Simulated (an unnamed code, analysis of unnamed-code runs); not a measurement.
# Formation energy and levels of the self-interstitial Zn_i (4-fold void) in Al2ZnS4 (Fd-3m)

Charge states of Zn_i (4-fold void) in Al2ZnS4 (Fd-3m), set against the band edges. Model: a cell of 56 host atoms with 1 Zn put in.

Main program and level: unnamed code; place-levels on PBEsol runs: charge-transition levels and formation energies with image-charge correction and potential alignment at the atomic sites; PAW set soft_1.

**1. Starting point**

The cell holds 57 atoms: 16 Al, 9 Zn and 32 S. Cell: a = 9.974 Å, b = 9.974 Å, c = 9.974 Å, α = 90.0°, β = 90.0°, γ = 90.0°. It derives from Al2ZnS4 (space group Fd-3m). Nearest the centre at fractional (0.413, 0.125, 0.337): Zn57 at 0.00 Å, S25 at 2.22 Å, S47 at 2.22 Å, Zn17 at 2.23 Å, Zn23 at 2.23 Å, S33 at 2.64 Å, S30 at 2.64 Å, Al11 at 2.99 Å.

The host's dielectric constants go in as inputs: 6.54 for the electrons alone, 11.03 with the ions, from a response run on this crystal (DFPT, PBEsol) at that run's own cell.

The cell's shortest repeat is 10.0 Å.

**2. The runs of each charge state**

Levels follow from differences of total energies between charge states, each relaxed by itself.

Random displacements of about 0.05 Å break the site symmetry at the start, so that the relaxation can reach a distorted minimum if there is one. Forces are taken at the zone centre alone. The cell holds 1 electron fewer than the neutral one, with a uniform background that keeps it neutral on the whole. The electron count is odd, so at least one spin is unpaired; this run locks the moment at 1 μB.

The sampling was tested on the host first: at the k-points planned (1x1x1 Gamma-centred) its energy lies 0.037 eV an atom from the dense-mesh value, so the final energies take a denser sampling.

One state's input; the others differ in charge, spin, start and seed, and in occupations where the table says so.

The input, qp1_M1.relax_smeared/input.yaml:

```yaml
crystal:
  lattice:
    - [9.97351626, 0.0, 0.0]
    - [0.0, 9.97351626, 0.0]
    - [0.0, 0.0, 9.97351626]
  atoms:
    - { symbol: Al, position: [0.375, 0.375, 0.625] }
    - { symbol: Al, position: [0.375, 0.875, 0.125] }
[... 6 atom lines left out ...]
    - { symbol: Al, position: [0.125, 0.125, 0.625] }
[... 1 atom line left out ...]
    - { symbol: Al, position: [0.625, 0.125, 0.125] }
[... 2 atom lines left out ...]
    - { symbol: Al, position: [0.125, 0.875, 0.375] }
    - { symbol: Al, position: [0.625, 0.375, 0.375] }
[... 1 atom line left out ...]
    - { symbol: Zn, position: [0.25, 0.25, 0.25] }
[... 5 atom lines left out ...]
    - { symbol: Zn, position: [0.5, 0.0, 0.5] }
[... 1 atom line left out ...]
    - { symbol: S, position: [0.38407402, 0.11592598, 0.11592598] }
[... 4 atom lines left out ...]
    - { symbol: S, position: [0.36592598, 0.86592598, 0.36592598] }
[... 2 atom lines left out ...]
    - { symbol: S, position: [0.38407402, 0.38407402, 0.38407402] }
[... 3 atom lines left out ...]
    - { symbol: S, position: [0.36592598, 0.13407402, 0.63407402] }
[... 4 atom lines left out ...]
    - { symbol: S, position: [0.13407402, 0.86592598, 0.13407402] }
    - { symbol: S, position: [0.63407402, 0.36592598, 0.13407402] }
    - { symbol: S, position: [0.63407402, 0.86592598, 0.63407402] }
[... 2 atom lines left out ...]
    - { symbol: S, position: [0.63407402, 0.13407402, 0.36592598] }
[... 3 atom lines left out ...]
    - { symbol: S, position: [0.61592598, 0.38407402, 0.61592598] }
    - { symbol: S, position: [0.61592598, 0.88407402, 0.11592598] }
    - { symbol: S, position: [0.11592598, 0.11592598, 0.38407402] }
[... 3 atom lines left out ...]
    - { symbol: Zn, position: [0.413281, 0.125, 0.336719] }
  host:
    repeats: [1, 1, 1]
    atoms:
      - { symbol: Al, position: [0.375, 0.375, 0.625] }
      - { symbol: Al, position: [0.375, 0.875, 0.125] }
      # ... 54 more atoms of the perfect host
total_charge: 1
basis:
  ecutwfc: 420
  xc_grid: 2
hamiltonian:
  xc: pbesol
  pseudopotentials: { kind: paw, paw: { folder: soft_1 }, xc_functional: pbe }
kpoints:
  mp_grid: { grid: [1, 1, 1] }
magnetization:
  spin_polarized: true
  initial_magnetization: 1
  spin_locking: { lock_magnetization: hard }
scf:
  occupations: { method: fermi_dirac, width: 0.01 }
  max_iter: 80
output:
  forces: true
  charged_corrections:
    epsilon: 6.54
    static_epsilon: 11.03
    defect_position: [0.413281, 0.125, 0.336719]
relax:
  f_tol: 0.01
  max_steps: 80
  random_displacement: { amplitude: 0.05, seed: 3651 }
checkpoint:
  write: "../qp1_M1.relax_smeared.run"
  compress: false
  write_wavefunctions: true
  write_every: 100000
```

On the command line:

```bash
$ dft run input.yaml --threads 4 --pin off --max-ram 7536MiB --backend cpu --events-out ev --progress --plain --runs-dir out
```

Defect states can disperse in a cell of this size, so the energy is taken again at a 2×2×2 shifted mesh, on the relaxed structure.

The run of this state that the levels use, under PBEsol:

The input, qp1_M1.point/input.yaml:

```yaml
crystal:
  checkpoint: "../qp1_M1.relax_smeared.run"
  host: checkpoint
total_charge: 1
basis:
  ecutwfc: 420
  xc_grid: 2
hamiltonian:
  xc: pbesol
  pseudopotentials: { kind: paw, paw: { folder: soft_1 }, xc_functional: pbe }
kpoints:
  mp_grid: { grid: [2, 2, 2], shift: [0.5, 0.5, 0.5] }
magnetization:
  spin_polarized: true
  initial_magnetization: 1
  spin_locking: { lock_magnetization: hard }
scf:
  occupations: { method: fermi_dirac, width: 0.01 }
  max_iter: 80
output:
  forces: true
  eigenvalues: true
  charged_corrections:
    epsilon: 6.54
    static_epsilon: 11.03
    defect_position: [0.413281, 0.125, 0.336719]
  eigenstates: { localisation: true }
  populations: true
  efg: {}
  band_densities: [{ bands: [v1, v1] }, { bands: [c1, c1] }]
  write_density: true
  write_potential: true
  volumetric_format: npy
  elf: true
checkpoint:
  read: "../qp1_M1.relax_smeared.run"
  write: "../qp1_M1.point.run"
  compress: false
  write_wavefunctions: false
  write_every: 100000
```

Relaxations under PBEsol at the zone centre alone; times on 4 threads of Arm Neoverse V1, shared host:

| charge | moment (μB) | occupations | outcome | steps | largest displacement against the far atoms (Å) | time |
| --- | --- | --- | --- | --- | --- | --- |
| +1 | 1 | fermi-dirac | converged | 6 | 0.54 | 70 s |
| +2 | 0 | fermi-dirac | converged | 6 | 0.54 | 36 s |

Single points under PBEsol at a 2×2×2 shifted mesh; times on 4 threads of Arm Neoverse V1, shared host:

| charge | moment (μB) | occupations | outcome | time |
| --- | --- | --- | --- | --- |
| +1 | 1 | fermi-dirac | converged | 2.1 min |
| +2 | 0 | fermi-dirac | converged | 80 s |

Distances (Å) from Zn57 to the nearest atoms after relaxation with PBEsol:

| charge | moment (μB) | 1. | 2. | 3. | 4. | 5. | 6. |
| --- | --- | --- | --- | --- | --- | --- | --- |
| +1 | 1 | Zn 2.45 | Zn 2.45 | S 2.56 | S 2.56 | S 2.56 | S 2.56 |
| +2 | 0 | Zn 2.46 | Zn 2.46 | S 2.52 | S 2.52 | S 2.52 | S 2.53 |

**3. place-levels, PBEsol**

A charged cell interacts with its images and the background, and its potential has another zero than the host's. place-levels removes the first by a point-charge model, screened by the static dielectric constant since the ions have relaxed around the charge, and the second by comparing potentials at atoms far from the defect.

The host is a run of the defect-free crystal in the same cutoffs, grids and k-points, so that basis and sampling errors cancel in part in the differences. Its band edges come from a run of the primitive cell that searches the zone for them. Chemical potentials are energies per atom of Zn (hcp), run with the same functional and cutoff.

The input, levels.point.yaml:

```yaml
host:
  run: host.point.run
  levels_from: { run: edges.point.run }
states: [qp1_M1.point.run, qp2.point.run]
geometry_from:
  qp1_M1.point.run: qp1_M1.relax_smeared.run
  qp2.point.run: qp2.relax_smeared.run
  host.point.run: host.relax.run
chemical_potentials:
  Zn:
    energy: -3280.905506
    dataset: "<sha256 of the dataset>"
epsilon: 6.54
static_epsilon: 11.03
vertical:
  - { from: qp1_M1.point.run, to: qp1_M1.point_neutral.run }
  - { from: qp2.point.run, to: qp2.point_neutral.run }
```

On the command line:

```bash
$ dft place-levels levels.point.yaml -- --threads 4 --pin off --max-ram 7536MiB
```

Numbers of over 12 decimals in the logs are rounded to 6 here.

The program printed:

```text
[... repeated set-up lines and file paths are left out, and long positions are rounded to six places ...]
(+2/+1) 1.484 eV above the valence edge, 0.889 eV under the conduction edge
formation energy of charge +2: -0.279 eV with the Fermi level at the valence edge
formation energy of charge +1: +1.205 eV with the Fermi level at the valence edge
vertical +1 to 0: no energy, since no alignment is typed
  the change from vertical[0].from (qp1_M1.point.run) to vertical[0].to (qp1_M1.point_neutral.run): by its spins about the atoms it stands at 0.376 0.125 0.374, with an rms radius of about 3.7 Å (2.1 2.1 2.1 Å across the planes of the cell's vectors); [...]
vertical +2 to 0: no energy, since no alignment is typed
  the change from vertical[1].from (qp2.point.run) to vertical[1].to (qp2.point_neutral.run): by its potential at epsilon 6.54 it stands at 0.376 0.124 0.374, with an rms radius of about 4.2 Å (2.4 2.4 2.4 Å across the planes of the cell's vectors); [...]
  edges by pbesol of host.levels_from (edges.point.run), its mesh sampled to repeats of 35.26 Å (the valence edge +0.101 eV and the conduction edge -0.305 eV from those of the host's own run), gap 2.373 eV; the host is sampled to repeats of 28.21 Å
  the defect's cells are sampled to repeats of 28.21 Å, like sampling
  charge +2: -66310.1529 eV with its correction of +1.091 eV, at epsilon 11.03, aligned at sites: +0.1740 eV, mean over 30 atomic sites at or beyond 4.99 Å from the defect at [0.4133, 0.1250, 0.3367], with -0.002066 for the charge's moments and without [...]
  charge +1: -66302.4514 eV with its correction of +0.398 eV, at epsilon 11.03, aligned at sites: +0.2127 eV, mean over 30 atomic sites at or beyond 4.99 Å from the defect at [0.4133, 0.1250, 0.3367], with +0.000000 for the charge's moments and without [...]
  of states[1] (qp2.point.run): it parts from the run at its places by a charge that spreads by about 2.4 Å along one vector (1.7 Å or more is wide), by its potential at epsilon 6.54, taken for that of held ions (one typed too small widens it), where the cell [...]
  of states[0] (qp1_M1.point.run): it parts from the run at its places by a charge that spreads by about 2.1 Å along one vector (1.7 Å or more is wide), by the spins about the atoms, where the cell does not tell a trapped carrier from a band state. [...]
  of vertical[0].from (qp1_M1.point.run): its displacements don't fall off away from the defect: farther atoms stand 0.054 Å off the host's places. [...]
  of vertical[0].to (qp1_M1.point_neutral.run): its displacements don't fall off away from the defect: farther atoms stand 0.054 Å off the host's places. [...]
  of vertical[1].from (qp2.point.run): its displacements don't fall off away from the defect: farther atoms stand 0.054 Å off the host's places. [...]
  of vertical[1].to (qp2.point_neutral.run): its displacements don't fall off away from the defect: farther atoms stand 0.054 Å off the host's places. [...]
```

The job ended after 0.32 s (4 threads of Arm Neoverse V1, shared host).

Levels between the charges placed, in eV above the valence top:

|  | gap (eV) | (+2/+1) |
| --- | --- | --- |
| PBEsol | 2.37 | 1.48 |

Corrections by state:

| charge | moment (μB) | image terms and alignment (eV) | band filling (eV) | ε used | over the lowest of its charge, as the program ranks them, band filling apart (eV) |
| --- | --- | --- | --- | --- | --- |
| +2 | 0.0 | 1.091 | - | 11.03 | 0.000 |
| +1 | 1.0 | 0.398 | - | 11.03 | 0.000 |

The charged structures listed were also run neutral, and place-levels reads from each pair, by the potential or the spins, how wide the charge is by which they differ; that can be the carrier of either run.

| charge | rms radius (Å) | spread where it is widest against the cell (Å) | wide from (Å) | reading |
| --- | --- | --- | --- | --- |
| +2 | 4.2 | 2.42 | 1.73 | wide |
| +1 | 3.7 | 2.14 | 1.73 | wide |

The neutral runs of these pairs need not share the spin of the lowest neutral state, and very wide values only mean spread over the cell.

From the program's caveats on the states, each cut to its opening words:

- charge +2: it parts from the run at its places by a charge that spreads by about 2.4 Å along one vector (1.7 Å or more is wide), by its potential at epsilon 6.54, taken [...]
- charge +2, +1 (1 μB): its displacements don't fall off away from the defect: farther atoms stand 0.054 Å off the host's places
- charge +1 (1 μB): it parts from the run at its places by a charge that spreads by about 2.1 Å along one vector (1.7 Å or more is wide), by the spins about the atoms, where the [...]
- charge +1 (1 μB): its sublattices stand up to 0.0230 Å off the host's, which by the two runs' forces adds about +0.01 eV to its energy against the host's, and moves the band [...]

Chemical potentials of the elements' reference phases, run alike. Formation energy by charge state (elemental references; gap 2.37 eV):

| charge | at valence top (eV) | at conduction bottom (eV) | correction included (eV) |
| --- | --- | --- | --- |
| +2 | -0.28 | 4.47 | 1.09 |
| +1 | 1.20 | 3.58 | 0.40 |

Fermi level (eV), lowest formation energy (eV) and a bar from the least value:
```
     0.00      -0.28 
     0.22       0.15 ###
     0.43       0.58 #######
     0.65       1.01 ##########
     0.86       1.45 #############
     1.08       1.88 #################
     1.30       2.31 ####################
     1.51       2.72 #######################
     1.73       2.93 #########################
     1.94       3.15 ###########################
     2.16       3.36 ############################
     2.37       3.58 ##############################
```

**4. The same at the relaxations' own k-points**

The relaxations' own energies give the levels at their sampling, for comparison.

The input, levels.relax_mesh.yaml:

```yaml
host:
  run: host.relax.run
  levels_from: { run: edges.relax.run }
states: [qp1_M1.relax_smeared.run, qp2.relax_smeared.run]
chemical_potentials:
  Zn:
    energy: -3280.905506
    dataset: "<sha256 of the dataset>"
```

On the command line:

```bash
$ dft place-levels levels.relax_mesh.yaml -- --threads 4 --pin off --max-ram 7536MiB
```

The program printed:

```text
(+2/+1) 1.114 eV above the valence edge, 1.260 eV under the conduction edge
formation energy of charge +2: -0.146 eV with the Fermi level at the valence edge
formation energy of charge +1: +0.967 eV with the Fermi level at the valence edge
  edges by pbesol of host.levels_from (edges.relax.run), its mesh sampled to repeats of 35.26 Å (the valence edge -0.002 eV and the conduction edge -0.007 eV from those of the host's own run), gap 2.373 eV; the host is sampled to repeats of 9.97 Å
[... the lines on each state left out ...]
```

Wall time 0.11 s (4 threads).

Levels between neighbouring charges, in eV above the valence top:

|  | gap (eV) | (+2/+1) |
| --- | --- | --- |
| the zone centre alone | 2.37 | 1.11 |
| a 2×2×2 shifted mesh | 2.37 | 1.48 |

Going from the zone centre alone to a 2×2×2 shifted mesh moves the levels that carry no band-filling term by up to 0.37 eV and formation energies against the elements by up to 0.24 eV.

**5. A changed set-up**

The levels are placed again with one choice changed, to see how much they rest on it.

levels.try0.yaml is levels.point.yaml with these lines changed:

```diff
-epsilon: 6.54
-static_epsilon: 11.03
+epsilon: 1.0001
+static_epsilon: 1.0001
```

On the command line:

```bash
$ dft place-levels levels.try0.yaml -- --threads 4 --pin off --max-ram 7536MiB
```

The program printed:

```text
(+2/+1) 0.026 eV beneath the valence edge (-2.207 eV without the band-filling correction), in the valence band
formation energy of charge +2: +2.459 eV with the Fermi level at the valence edge
formation energy of charge +1: +2.432 eV with the Fermi level at the valence edge
vertical +1 to 0: no energy, since no alignment is typed
vertical +2 to 0: no energy, since no alignment is typed
[...]
[... the lines on each state left out ...]
```

The job ended after 0.32 s (4 threads of Arm Neoverse V1, shared host).

The change: no screening of the image charge.

Levels in eV above the valence top; the changed ones are not the defect's:

|  | gap (eV) | (+2/+1) |
| --- | --- | --- |
| changed | 2.37 | -0.03 |
| as set up | 2.37 | 1.48 |

The largest shift is 1.51 eV, band-filling terms included.

**6. What a wrong or other choice does**

In this try the input is made faulty on purpose, to show what that does.

Another version of the file is tried.

levels.try1.yaml is levels.point.yaml with these lines changed:

```diff
-states: [qp1_M1.point.run, qp2.point.run]
+states: [qp1_M1.relax_smeared.run, qp2.point.run]
-  qp1_M1.point.run: qp1_M1.relax_smeared.run
```

On the command line:

```bash
$ dft place-levels levels.try1.yaml -- --threads 4 --pin off --max-ram 7536MiB
```

The program printed:

```text
Error: states: the states of charge +1 and +2 were not made alike: the mesh or its shifts (kpoints.further_shifts)
```

The job ended after 0.25 s (4 threads of Arm Neoverse V1, shared host).

The change: a state from another k-mesh.

No levels were formed: the file was rejected.

**7. Summary of results**

```
gap of the host                                                             : 2.37 eV (PBEsol)
level (plus 2/plus 1)                                                       : 1.48 eV above the valence top
lowest of the charges placed, just above the valence top (0.02 eV)          : +2
lowest of the charges placed, just below the conduction bottom (0.02 eV)    : +1
lowest formation energy at mid-gap of the charges run, elemental references : 2.09 eV
```

What this shows: Of the charges placed (+1 and +2), the lowest changes at 1.48 eV (+2/+1) above the valence top, in a gap of 2.37 eV. Charges above +2 and below +1 were not placed, so these runs say nothing of levels that involve them. States placed: +2 at 0 μB; +1 at 1 μB. Other spin states or structures, where not listed, weren't placed. Going from the zone centre alone to a 2×2×2 shifted mesh moves the levels that carry no band-filling term by up to 0.37 eV and formation energies against the elements by up to 0.24 eV. What this leaves open: PBEsol makes the gap too small and tends to spread out bound carriers; force components of up to 0.12 eV/Å remain in a run at the final settings.

[Logs are printed without paths, hosts, clocks, repeated set-up lines and the standing remarks that a program may print on its own settings, such as how far it seeks lower states.]

[Hosts, paths, dates, database ids (printed as entryN), source tags and the programs' standing remarks are cut or masked in the printed files.]

[Where a table of states has a column of steps, it counts the stored structures, which are thinned; the runs took as many ionic steps or more.]

[A defect's name tells the site on which it was built; relaxed atoms can leave that site.]

[For some hosts the program warned that the k-mesh of the response run may be too coarse for force constants and the static dielectric constant; such warnings are not shown here.]
